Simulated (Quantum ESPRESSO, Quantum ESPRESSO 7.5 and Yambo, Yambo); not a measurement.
## LiTaO3 (R3c): G0W0 with Yambo, start to end

Aim: the G0W0 gap of LiTaO3 (R3c) on LDA, step by step.

Program: Quantum ESPRESSO 7.5 and Yambo 5.3.0. Level of theory: LDA and many-body steps on it, plane waves. Results are calculated unless marked as measured.

## 1. Starting point

The structure is trigonal, space group R3c (No. 161). Conventional cell: a = 5.154 Å, b = 5.154 Å, c = 13.783 Å, α = 90.00°, β = 90.00°, γ = 120.00°. Li has 6 O at 2.04 to 2.31 Å nearest. Nearest to Ta lie 6 O at 1.91 to 2.07 Å. O has 2 Ta at 1.91 to 2.07 Å and 2 Li at 2.04 to 2.31 Å nearest. Farther neighbours and most contacts between anions are not listed.

The cell and positions come from the Crystallography Open Database and are kept as given unless a step says otherwise. Spin-orbit coupling is left out unless a step names it.

## 2. Ground state

This step: Quantum ESPRESSO 7.5; DFT, LDA, plane waves, norm-conserving pseudopotentials.

The ground-state density comes first.

The input, pw.in:

```
&control
  calculation = 'scf'
  prefix = 'x'
  outdir = 'o'
  pseudo_dir = 'pseudo'
/
&system
  ibrav = 0
  nat = 10
  ntyp = 3
  ecutwfc = 72.0
  nbnd = 43
  force_symmorphic = .true.
/
&electrons
  conv_thr = 1e-10
  electron_maxstep = 80
  mixing_beta = 0.5
/
ATOMIC_SPECIES
  Li 6.94 Li.upf
  Ta 180.95 Ta.upf
  O 15.999 O.upf
CELL_PARAMETERS angstrom
  2.5770000000 1.4878316437 4.5943333333
  -2.5770000000 1.4878316437 4.5943333333
  0.0000000000 -2.9756632874 4.5943333333
ATOMIC_POSITIONS crystal
  Li 0.2808000000 0.2808000000 0.2808000000
  Li 0.7808000000 0.7808000000 0.7808000000
  Ta 0.0009000000 0.0009000000 0.0009000000
  Ta 0.5009000000 0.5009000000 0.5009000000
  O 0.1192700000 0.3637000000 0.7264300000
  O 0.7264300000 0.1192700000 0.3637000000
  O 0.3637000000 0.7264300000 0.1192700000
  O 0.2264300000 0.8637000000 0.6192700000
  O 0.8637000000 0.6192700000 0.2264300000
  O 0.6192700000 0.2264300000 0.8637000000
K_POINTS automatic
  6 6 6 0 0 0
```

Launch:

```console
$ OMP_NUM_THREADS=1 mpirun -n 4 pw.x -nk 4 -in pw.in > pw.out
```

What it wrote:

```text
Program PWSCF v.7.5 starts

     This program is part of the open-source Quantum ESPRESSO suite
     for quantum simulation of materials; please cite
         "P. Giannozzi et al., J. Phys.:Condens. Matter 21 395502 (2009);
         "P. Giannozzi et al., J. Phys.:Condens. Matter 29 465901 (2017);
         "P. Giannozzi et al., J. Chem. Phys. 152 154105 (2020);
     in publications or presentations arising from this work. More details at
     Message from routine setup:
     using ibrav=0 with symmetry is DISCOURAGED, use correct ibrav instead

     G-vector sticks info

     bravais-lattice index     =            0
     lattice parameter (alat)  =      10.3440  a.u.
     unit-cell volume          =     713.2447 (a.u.)^3
     number of atoms/cell      =           10
     number of atomic types    =            3
     number of electrons       =        68.00
     number of Kohn-Sham states=           43
     kinetic-energy cutoff     =      72.0000  Ry
     charge density cutoff     =     288.0000  Ry
     scf convergence threshold =      1.0E-10
     mixing beta               =       0.5000
     number of iterations used =            8  plain     mixing
     Exchange-correlation= SLA  PW   NOGX NOGC
                           (   1   4   0   0   0   0   0)

     celldm(1)=  10.343980  celldm(2)=   0.000000  celldm(3)=   0.000000
     celldm(4)=   0.000000  celldm(5)=   0.000000  celldm(6)=   0.000000

     crystal axes: (cart. coord. in units of alat)
               a(1) = (   0.470788   0.271810   0.839332 )
               a(2) = (  -0.470788   0.271810   0.839332 )
               a(3) = (   0.000000  -0.543619   0.839332 )

     reciprocal axes: (cart. coord. in units 2 pi/alat)
               b(1) = (  1.062049  0.613174  0.397141 )
               b(2) = ( -1.062049  0.613174  0.397141 )
               b(3) = (  0.000000 -1.226348  0.397141 )
     Pseudo is Norm-conserving, Zval =  3.0
     Generated using ONCVPSP code by D. R. Hamann
     Using radial grid of 1944 points,  4 beta functions with:
     Pseudo is Norm-conserving + core correction, Zval = 13.0
     Generated using ONCVPSP code by D. R. Hamann
     Using radial grid of 1432 points,  8 beta functions with:
     Pseudo is Norm-conserving + core correction, Zval =  6.0
     Generated using ONCVPSP code by D. R. Hamann
     Using radial grid of  926 points,  5 beta functions with:
     Li                3.00     6.94000     Li( 1.00)
     Ta               13.00   180.95000     Ta( 1.00)
     O                 6.00    15.99900     O ( 1.00)

      3 Sym. Ops. (no inversion) found

   Cartesian axes

     site n.     atom                  positions (alat units)
         1        Li     tau(   1) = (   0.0000000   0.0000000   0.7070531  )
         2        Li     tau(   2) = (  -0.0000000  -0.0000000   1.9660509  )
         3        Ta     tau(   3) = (   0.0000000  -0.0000000   0.0022662  )
         4        Ta     tau(   4) = (   0.0000000  -0.0000000   1.2612639  )
         5        O      tau(   5) = (  -0.1150748  -0.2636255   1.0150879  )
         6        O      tau(   6) = (   0.2858438   0.0321551   1.0150879  )
         7        O      tau(   7) = (  -0.1707690   0.2314704   1.0150879  )
         8        O      tau(   8) = (  -0.3000192  -0.0403393   1.4347538  )
         9        O      tau(   9) = (   0.1150748   0.2799939   1.4347538  )
        10        O      tau(  10) = (   0.1849445  -0.2396546   1.4347538  )

     number of k points=    40
                       cart. coord. in units 2pi/alat
        k(    1) = (   0.0000000   0.0000000   0.0000000), wk =   0.0092593
        k(    2) = (   0.0000000  -0.2043914   0.0661902), wk =   0.0555556
        k(    3) = (   0.0000000  -0.4087827   0.1323804), wk =   0.0555556
        k(    4) = (  -0.0000000   0.6131741  -0.1985707), wk =   0.0277778
        k(    5) = (  -0.1770081  -0.1021957   0.1323804), wk =   0.0555556
        k(    6) = (  -0.1770081  -0.3065870   0.1985707), wk =   0.0555556
        k(    7) = (  -0.1770081   0.7153697  -0.1323804), wk =   0.0555556
        k(    8) = (  -0.1770081   0.5109784  -0.0661902), wk =   0.0555556
        k(    9) = (  -0.1770081   0.3065870   0.0000000), wk =   0.0555556
        k(   10) = (  -0.3540162  -0.2043914   0.2647609), wk =   0.0555556
     [... 28 further rows ...]
        k(   39) = (  -0.1770081  -0.5109784  -0.1323804), wk =   0.0555556
        k(   40) = (   0.7080324  -0.2043914   0.2647609), wk =   0.0555556

     Dense  grid:    58865 G-vectors     FFT dimensions: (  60,  60,  60)

     Initial potential from superposition of free atoms

     starting charge      67.9892, renormalised to      68.0000
     Starting wfcs are   48 randomized atomic wfcs

     per-process dynamical memory:   108.5 Mb

     Self-consistent Calculation

     iteration #  1     ecut=    72.00 Ry     beta= 0.50

     total energy              =    -487.16219217 Ry
     estimated scf accuracy    <       3.15421678 Ry

     iteration #  2     ecut=    72.00 Ry     beta= 0.50

     total energy              =    -487.99710891 Ry
     estimated scf accuracy    <       1.64460736 Ry

     iteration #  3     ecut=    72.00 Ry     beta= 0.50

     total energy              =    -488.32246613 Ry
     estimated scf accuracy    <       0.03505159 Ry

     iteration #  4     ecut=    72.00 Ry     beta= 0.50

     total energy              =    -488.32793707 Ry
     estimated scf accuracy    <       0.00777842 Ry

     iteration #  5     ecut=    72.00 Ry     beta= 0.50

     total energy              =    -488.32929706 Ry
     estimated scf accuracy    <       0.00143480 Ry

     iteration #  6     ecut=    72.00 Ry     beta= 0.50

     total energy              =    -488.32941781 Ry
     estimated scf accuracy    <       0.00010471 Ry

     iteration #  7     ecut=    72.00 Ry     beta= 0.50

     total energy              =    -488.32945135 Ry
     estimated scf accuracy    <       0.00003569 Ry

     iteration #  8     ecut=    72.00 Ry     beta= 0.50

     total energy              =    -488.32944397 Ry
     estimated scf accuracy    <       0.00002172 Ry

     iteration #  9     ecut=    72.00 Ry     beta= 0.50

     total energy              =    -488.32944795 Ry
     estimated scf accuracy    <       0.00000009 Ry

     iteration # 10     ecut=    72.00 Ry     beta= 0.50

     total energy              =    -488.32944809 Ry
     estimated scf accuracy    <       0.00000030 Ry

     iteration # 11     ecut=    72.00 Ry     beta= 0.50

     total energy              =    -488.32944803 Ry
     estimated scf accuracy    <       0.00000015 Ry

     iteration # 12     ecut=    72.00 Ry     beta= 0.50

     total energy              =    -488.32944806 Ry
     estimated scf accuracy    <          3.2E-10 Ry

     iteration # 13     ecut=    72.00 Ry     beta= 0.50

     total energy              =    -488.32944806 Ry
     estimated scf accuracy    <          3.1E-10 Ry

     iteration # 14     ecut=    72.00 Ry     beta= 0.50

     End of self-consistent calculation

          k = 0.0000 0.0000 0.0000 (  7325 PWs)   bands (ev):

   -59.6502 -59.6456 -34.2618 -34.2586 -26.3178 -26.3178 -26.2823 -26.2060
   -26.2060 -26.1505  -9.8694  -8.9269  -8.9269  -7.9242  -7.7665  -7.7665
     2.4064   2.5003   2.5003   2.8406   2.8406   3.1263   4.8557   4.8557
     5.0335   5.8805   6.4209   6.5175   6.5175   6.7090   6.7090   6.8147
     7.1769   7.1769  10.9939  10.9939  11.3435  13.0768  13.0768  13.6173
    14.0520  16.1765  16.1765

          k = 0.0000-0.2044 0.0662 (  7339 PWs)   bands (ev):

   -59.6498 -59.6459 -34.2616 -34.2588 -26.3113 -26.3106 -26.2734 -26.2143
   -26.2138 -26.1593  -9.7480  -8.8657  -8.8622  -8.0172  -7.9013  -7.8594
     2.4725   2.6133   2.6726   2.9320   3.0485   3.3432   4.5871   4.7446
     4.8006   5.8190   6.1908   6.2818   6.4705   6.6428   6.8117   6.8706
     7.0512   7.1191  11.1279  11.1506  11.4949  13.0863  13.1667  13.4015
    14.4375  16.0322  16.2009

          k = 0.0000-0.4088 0.1324 (  7343 PWs)   bands (ev):

   -59.6490 -59.6467 -34.2611 -34.2594 -26.2926 -26.2907 -26.2492 -26.2363
   -26.2348 -26.1834  -9.4075  -8.7057  -8.6831  -8.3551  -8.1517  -8.0956
     2.7412   2.8927   3.0134   3.3575   3.5759   3.8006   4.0259   4.3093
     4.4440   5.2881   5.5267   5.7404   6.5874   6.7217   6.7686   6.8608
     6.9926   7.0966  11.4268  11.5526  12.0040  12.7294  13.0419  13.0707
    15.3245  15.9808  16.5592

          k =-0.0000 0.6132-0.1986 (  7372 PWs)   bands (ev):

     [... further k-points ...]

     highest occupied, lowest unoccupied level (ev):     7.1978   10.9939

!    total energy              =    -488.32944806 Ry
     estimated scf accuracy    <          6.2E-12 Ry

     The total energy is the sum of the following terms:
     one-electron contribution =    -148.09471868 Ry
     hartree contribution      =     104.04323125 Ry
     xc contribution           =    -114.67880575 Ry
     ewald contribution        =    -329.59915487 Ry

     convergence has been achieved in  14 iterations

     XML data file, charge density, pseudopotentials, collected wavefunctions

=------------------------------------------------------------------------------=
   JOB DONE.
=------------------------------------------------------------------------------=
```

Wall time 2.2 min (4 MPI ranks of Intel Xeon Platinum 8259CL at 2.50GHz (Skylake/Cascade Lake), shared host); peak memory 0.68 GiB; 8.9 min of CPU time.

This step gave:

```
total energy               : -6644.0606 eV
gap                        : 3.796 eV
k of the valence top       : 0.1667, 0.1667, 0.1667
k of the conduction bottom : 0, 0, 0
least direct gap           : 3.817 eV
```

The gap is indirect, with the least direct gap 0.02 eV higher.

## 3. Bands along the symmetry lines

The cheap functional maps the bands first; the places of the edges decide which points the dearer methods must see.

The input, pw.in:

```
&control
  calculation = 'bands'
  prefix = 'x'
  outdir = 'o'
  pseudo_dir = 'pseudo'
/
&system
  ibrav = 0
  nat = 10
  ntyp = 3
  ecutwfc = 72.0
  nbnd = 40
  force_symmorphic = .true.
/
&electrons
  conv_thr = 1e-9
  electron_maxstep = 80
  diago_full_acc = .true.
  diago_thr_init = 5e-6
/
ATOMIC_SPECIES
  Li 6.94 Li.upf
  Ta 180.95 Ta.upf
  O 15.999 O.upf
CELL_PARAMETERS angstrom
  2.5770000000 1.4878316437 4.5943333333
  -2.5770000000 1.4878316437 4.5943333333
  0.0000000000 -2.9756632874 4.5943333333
ATOMIC_POSITIONS crystal
  Li 0.2808000000 0.2808000000 0.2808000000
  Li 0.7808000000 0.7808000000 0.7808000000
  Ta 0.0009000000 0.0009000000 0.0009000000
  Ta 0.5009000000 0.5009000000 0.5009000000
  O 0.1192700000 0.3637000000 0.7264300000
  O 0.7264300000 0.1192700000 0.3637000000
  O 0.3637000000 0.7264300000 0.1192700000
  O 0.2264300000 0.8637000000 0.6192700000
  O 0.8637000000 0.6192700000 0.2264300000
  O 0.6192700000 0.2264300000 0.8637000000
K_POINTS crystal
  59
  0.00000000 0.00000000 0.00000000 1
  -0.06250000 -0.06250000 -0.06250000 1
  -0.12500000 -0.12500000 -0.12500000 1
  -0.18750000 -0.18750000 -0.18750000 1
  -0.25000000 -0.25000000 -0.25000000 1
  -0.31250000 -0.31250000 -0.31250000 1
  -0.37500000 -0.37500000 -0.37500000 1
  -0.43750000 -0.43750000 -0.43750000 1
  -0.50000000 -0.50000000 -0.50000000 1
  -0.50000000 -0.46707273 -0.53292727 1
  -0.50000000 -0.43414546 -0.56585454 1
  -0.50000000 -0.40121818 -0.59878182 1
  -0.50000000 -0.36829091 -0.63170909 1
  -0.50000000 -0.33536364 -0.66463636 1
  -0.50000000 -0.30243636 -0.69756363 1
  -0.50000000 -0.26950909 -0.73049091 1
  -0.50000000 -0.23658182 -0.76341818 1
  -0.23658182 0.23658182 -0.50000000 1
  -0.20700909 0.20700909 -0.50000000 1
  -0.17743636 0.17743636 -0.50000000 1
  -0.14786364 0.14786364 -0.50000000 1
  -0.11829091 0.11829091 -0.50000000 1
  -0.08871818 0.08871818 -0.50000000 1
  -0.05914546 0.05914546 -0.50000000 1
  -0.02957273 0.02957273 -0.50000000 1
  0.00000000 0.00000000 -0.50000000 1
  0.00000000 0.00000000 -0.43750000 1
  0.00000000 0.00000000 -0.37500000 1
  0.00000000 0.00000000 -0.31250000 1
  0.00000000 0.00000000 -0.25000000 1
  0.00000000 0.00000000 -0.18750000 1
  0.00000000 0.00000000 -0.12500000 1
  0.00000000 0.00000000 -0.06250000 1
  0.00000000 0.00000000 0.00000000 1
  0.00000000 0.04603636 -0.04603636 1
  0.00000000 0.09207273 -0.09207273 1
  0.00000000 0.13810909 -0.13810909 1
  0.00000000 0.18414546 -0.18414546 1
  0.00000000 0.23018182 -0.23018182 1
  0.00000000 0.27621818 -0.27621818 1
  0.00000000 0.32225455 -0.32225455 1
  -0.00000000 0.36829091 -0.36829091 1
  -0.36829091 0.00000000 -0.63170909 1
  -0.38475455 0.00000000 -0.61524545 1
  -0.40121818 0.00000000 -0.59878182 1
  -0.41768182 0.00000000 -0.58231818 1
  -0.43414546 0.00000000 -0.56585454 1
  -0.45060909 0.00000000 -0.54939091 1
  -0.46707273 0.00000000 -0.53292727 1
  -0.48353636 0.00000000 -0.51646364 1
  -0.50000000 0.00000000 -0.50000000 1
  -0.43750000 0.00000000 -0.43750000 1
  -0.37500000 0.00000000 -0.37500000 1
  -0.31250000 0.00000000 -0.31250000 1
  -0.25000000 0.00000000 -0.25000000 1
  -0.18750000 0.00000000 -0.18750000 1
  -0.12500000 0.00000000 -0.12500000 1
  -0.06250000 0.00000000 -0.06250000 1
  0.00000000 0.00000000 0.00000000 1
```

What it wrote:

```text
[banner, memory and clock lines left out]
Program PWSCF v.7.5 starts

     Atomic positions and unit cell read from directory:
     o/x.save/

     Message from routine setup:
     using ibrav=0 with symmetry is DISCOURAGED, use correct ibrav instead

     G-vector sticks info

     bravais-lattice index     =            0
     lattice parameter (alat)  =      10.3440  a.u.
     unit-cell volume          =     713.2447 (a.u.)^3
     number of atoms/cell      =           10
     number of atomic types    =            3
     number of electrons       =        68.00
     number of Kohn-Sham states=           40
     kinetic-energy cutoff     =      72.0000  Ry
     charge density cutoff     =     288.0000  Ry
     Exchange-correlation= SLA  PW   NOGX NOGC
                           (   1   4   0   0   0   0   0)

     celldm(1)=  10.343980  celldm(2)=   0.000000  celldm(3)=   0.000000
     celldm(4)=   0.000000  celldm(5)=   0.000000  celldm(6)=   0.000000

     crystal axes: (cart. coord. in units of alat)
               a(1) = (   0.470788   0.271810   0.839332 )
               a(2) = (  -0.470788   0.271810   0.839332 )
               a(3) = (   0.000000  -0.543619   0.839332 )

     reciprocal axes: (cart. coord. in units 2 pi/alat)
               b(1) = (  1.062049  0.613174  0.397141 )
               b(2) = ( -1.062049  0.613174  0.397141 )
               b(3) = (  0.000000 -1.226348  0.397141 )
     Pseudo is Norm-conserving, Zval =  3.0
     Generated using ONCVPSP code by D. R. Hamann
     Using radial grid of 1944 points,  4 beta functions with:
     Pseudo is Norm-conserving + core correction, Zval = 13.0
     Generated using ONCVPSP code by D. R. Hamann
     Using radial grid of 1432 points,  8 beta functions with:
     Pseudo is Norm-conserving + core correction, Zval =  6.0
     Generated using ONCVPSP code by D. R. Hamann
     Using radial grid of  926 points,  5 beta functions with:
     Li                3.00     6.94000     Li( 1.00)
     Ta               13.00   180.95000     Ta( 1.00)
     O                 6.00    15.99900     O ( 1.00)

      3 Sym. Ops. (no inversion) found

   Cartesian axes

     site n.     atom                  positions (alat units)
         1        Li     tau(   1) = (   0.0000000   0.0000000   0.7070531  )
         2        Li     tau(   2) = (  -0.0000000  -0.0000000   1.9660509  )
         3        Ta     tau(   3) = (   0.0000000  -0.0000000   0.0022662  )
         4        Ta     tau(   4) = (   0.0000000  -0.0000000   1.2612639  )
         5        O      tau(   5) = (  -0.1150748  -0.2636255   1.0150879  )
         6        O      tau(   6) = (   0.2858438   0.0321551   1.0150879  )
         7        O      tau(   7) = (  -0.1707690   0.2314704   1.0150879  )
         8        O      tau(   8) = (  -0.3000192  -0.0403393   1.4347538  )
         9        O      tau(   9) = (   0.1150748   0.2799939   1.4347538  )
        10        O      tau(  10) = (   0.1849445  -0.2396546   1.4347538  )

     number of k points=    59
                       cart. coord. in units 2pi/alat
        k(    1) = (   0.0000000   0.0000000   0.0000000), wk =   0.0338983
        k(    2) = (  -0.0000000   0.0000000  -0.0744640), wk =   0.0338983
        k(    3) = (  -0.0000000   0.0000000  -0.1489280), wk =   0.0338983
[...]
[... 47 further rows ...]
        k(   58) = (  -0.0663780   0.0383234  -0.0496427), wk =   0.0338983
        k(   59) = (   0.0000000   0.0000000   0.0000000), wk =   0.0338983

     Dense  grid:    58865 G-vectors     FFT dimensions: (  60,  60,  60)

     The potential is recalculated from file :
     o/x.save/charge-density

     Starting wfcs are   48 randomized atomic wfcs

     Band Structure Calculation

     End of band structure calculation

          k = 0.0000 0.0000 0.0000 (  7325 PWs)   bands (ev):

   -59.6502 -59.6456 -34.2618 -34.2586 -26.3179 -26.3179 -26.2823 -26.2061
   -26.2061 -26.1505  -9.8694  -8.9269  -8.9269  -7.9242  -7.7665  -7.7665
     2.4064   2.5003   2.5003   2.8406   2.8406   3.1263   4.8557   4.8557
[...]
k =-0.0000 0.0000-0.0745 (  7328 PWs)   bands (ev):

[...]
k =-0.0000 0.0000-0.1489 (  7346 PWs)   bands (ev):

[...]
k =-0.0000-0.0000-0.2234 (  7337 PWs)   bands (ev):

[...]
k =-0.0000 0.0000-0.2979 (  7337 PWs)   bands (ev):

[...]
k = 0.0000 0.0000-0.3723 (  7359 PWs)   bands (ev):

[...]
k =-0.0000-0.0000-0.4468 (  7380 PWs)   bands (ev):

[...]
k = 0.0000 0.0000 0.0000 (  7325 PWs)   bands (ev):

[...]
k =-0.0489 0.0847 0.0000 (  7331 PWs)   bands (ev):

[...]
k =-0.3911 0.6775 0.0000 (  7351 PWs)   bands (ev):

[...]
k =-0.1328 0.0766-0.0993 (  7328 PWs)   bands (ev):

[...]
k =-0.0664 0.0383-0.0496 (  7325 PWs)   bands (ev):

[...]
k = 0.0000 0.0000 0.0000 (  7325 PWs)   bands (ev):

[...]
5.0335   5.8805   6.4209   6.5175   6.5175   6.7090   6.7090   6.8147
     7.1769   7.1769  10.9939  10.9939  11.3435  13.0768  13.0769  13.6174

     XML data file, pseudopotentials, collected wavefunctions
```

Wall time 34 s (4 MPI ranks); peak memory 0.45 GiB; 2.2 min of CPU time.

This step gave:

| Item | Value |
| --- | --- |
| gap | 3.798 eV |
| k of the valence top | -0.125, -0.125, -0.125 |
| k of the conduction bottom | 0, 0, 0 |
| least direct gap | 3.817 eV |

The gap is 3.798 eV, +0.002 eV from the run before at this level.

Electronic bands along the path, in eV, zero at the top of the highest filled band:

```csv
point,band 31,band 32,band 33,band 34,band 35,band 36,band 37,band 38
Γ,-0.49,-0.38,-0.02,-0.02,3.80,3.80,4.15,5.88
halfway,-0.53,-0.53,-0.02,-0.02,4.42,4.42,4.46,5.98
T,-0.30,-0.30,-0.30,-0.30,5.17,5.17,5.47,5.47
halfway,-0.58,-0.58,-0.29,-0.29,4.76,4.76,5.35,5.35
H2,-0.70,-0.70,-0.31,-0.31,4.36,4.36,5.22,5.22
jump to H0,-0.70,-0.70,-0.31,-0.31,4.36,4.36,5.22,5.22
halfway,-0.48,-0.48,-0.21,-0.21,4.36,4.36,5.28,5.28
L,-0.35,-0.35,-0.24,-0.24,4.60,4.60,5.27,5.27
halfway,-0.41,-0.36,-0.18,-0.07,4.08,4.11,4.53,5.78
Γ,-0.49,-0.38,-0.02,-0.02,3.80,3.80,4.15,5.88
halfway,-0.45,-0.35,-0.29,-0.03,4.13,4.40,4.55,5.47
S0,-0.84,-0.52,-0.44,-0.15,4.00,4.53,5.20,5.26
jump to S2,-0.84,-0.52,-0.44,-0.15,4.00,4.53,5.20,5.26
halfway,-0.85,-0.65,-0.42,-0.20,3.87,4.52,5.16,5.22
F,-0.89,-0.58,-0.45,-0.26,3.86,4.51,5.12,5.19
halfway,-0.58,-0.40,-0.21,-0.10,3.89,4.52,4.71,5.32
Γ,-0.49,-0.38,-0.02,-0.02,3.80,3.80,4.15,5.88
```

(Continued in part 2 of 3.)

[Paths, hosts, dates, memory and timing lines, banners, echoed tables and standing remarks are left out of the program output.]

[Logs are printed without paths, hosts, clocks, repeated set-up lines and the standing remarks that a program may print on its own settings, such as how far it seeks lower states.]

[Runs of the session that timed out or met a known fault of the program may be left out.]

[Hosts, paths, dates, database ids (printed as entryN), source tags and the programs' standing remarks are cut or masked in the printed files.]
